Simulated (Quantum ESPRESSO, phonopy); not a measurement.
# CaSe: zero-point energy against volume, fitted and tested on a withheld row

The database entry behind the starting cell differs from later determinations by our own check (0.1 to 0.3 % short, probably kX units), so it need not match the best structure at ambient conditions.

System: CaSe, 1 Ca and 1 Se in the cell, space group Fm-3m. From the study “CaSe (Fm-3m): phonons against volume”.

Method: DFT PBE, scalar-relativistic, plane waves, GBRV ultrasoft pseudopotentials (Quantum ESPRESSO 7.5). Settings shared by all rows: cutoff 40 Ry. The q-mesh is coarse, and the expansion can converge slowly with it.

The table, with one value held back:

```
volume (Å³/atom)  zero-point energy (meV/atom)
          25.634                        28.100
           26.03                        27.435
          26.427                        26.780
          26.823                        26.140
          27.219                             ?
          27.748                        24.695
```

**Question.** Choose a law, fit it, and give the withheld zero-point energy (volume = 27.219 Å³/atom).

**Law.** The zero-point energy is half the sum of ħω, so with a mean Grüneisen parameter its logarithm is a straight line in u = ln(V/26.823). In symbols, ln E_zp = c0 + c1 u, with zero-point energy in meV/atom.

**Fit.** Least squares on 5 rows: the means are -0.011264 for u and 3.28108 for ln E_zp; the sums about the means are Sxx = 0.00369264 and Sxy = -0.00602655. So c1 = Sxy/Sxx = -1.63204 and c0 = 3.28108 − c1 × (-0.011264) = 3.2627.

```
volume (Å³/atom)          u  ln E_zp  computed      fit  computed − fit
          25.634   -0.04534   3.3358    28.100  28.1261         -0.0261
           26.03   -0.03001   3.3118    27.435  27.4311          0.0039
          26.427  -0.014874   3.2877    26.780  26.7618          0.0182
          26.823          0   3.2635    26.140  26.1200          0.0200
          27.748   0.033904   3.2066    24.695  24.7139         -0.0189
```

The slope gives a mean γ = −c1 = 1.63, weighted by frequency.

**Prediction.** At volume = 27.219 Å³/atom, u = 0.014656, the fit gives ln E_zp = 3.2388, so the law predicts 25.5026 meV/atom. The computed value is 25.510 meV/atom, 0.0074 above the prediction (under 0.1 % of it). The row lies between fitted rows, so this is an interpolation.

Wall times in the study that this comes from, which may hold more runs than are used here (PBE, CaSe, cutoff 40 Ry), on shared hosts:

| program | run | atoms | k-mesh | supercell | hardware | runs | wall time |
| --- | --- | --- | --- | --- | --- | --- | --- |
| Quantum ESPRESSO's pw.x | SCF | 2 | 6×6×6 | – | 4 MPI ranks of Arm Neoverse V2 | 1 | 2.4 s |
| Quantum ESPRESSO's pw.x | cell relaxation | 2 | 8×8×8 | – | 4 MPI ranks of Arm Neoverse V2 | 1 | 18 s |
| Quantum ESPRESSO's pw.x | SCF | 2 | 8×8×8 | – | 4 MPI ranks of Arm Neoverse V2 | 6 | 3.9 to 5.7 s each |
| Quantum ESPRESSO's ph.x | phonons by linear response | 2 | 8×8×8 | – | 4 MPI ranks of Arm Neoverse V2 | 6 | 50 to 89 s each |
| Quantum ESPRESSO's pw.x | SCF | 16 in the unit cell | 3×3×3 | 2×2×2 | 2 MPI ranks of Arm Neoverse V2 | 7 | 2.5 to 3.5 min each |

Each time is that of one step. Some steps read the files of earlier runs, which need not all be listed here.

[Logs are printed without paths, hosts, clocks, repeated set-up lines and the standing remarks that a program may print on its own settings, such as how far it seeks lower states.]

[Hosts, paths, dates, database ids (printed as entryN), source tags and the programs' standing remarks are cut or masked in the printed files.]

[A step with changed settings may run another functional than the one named; its input shows which.]
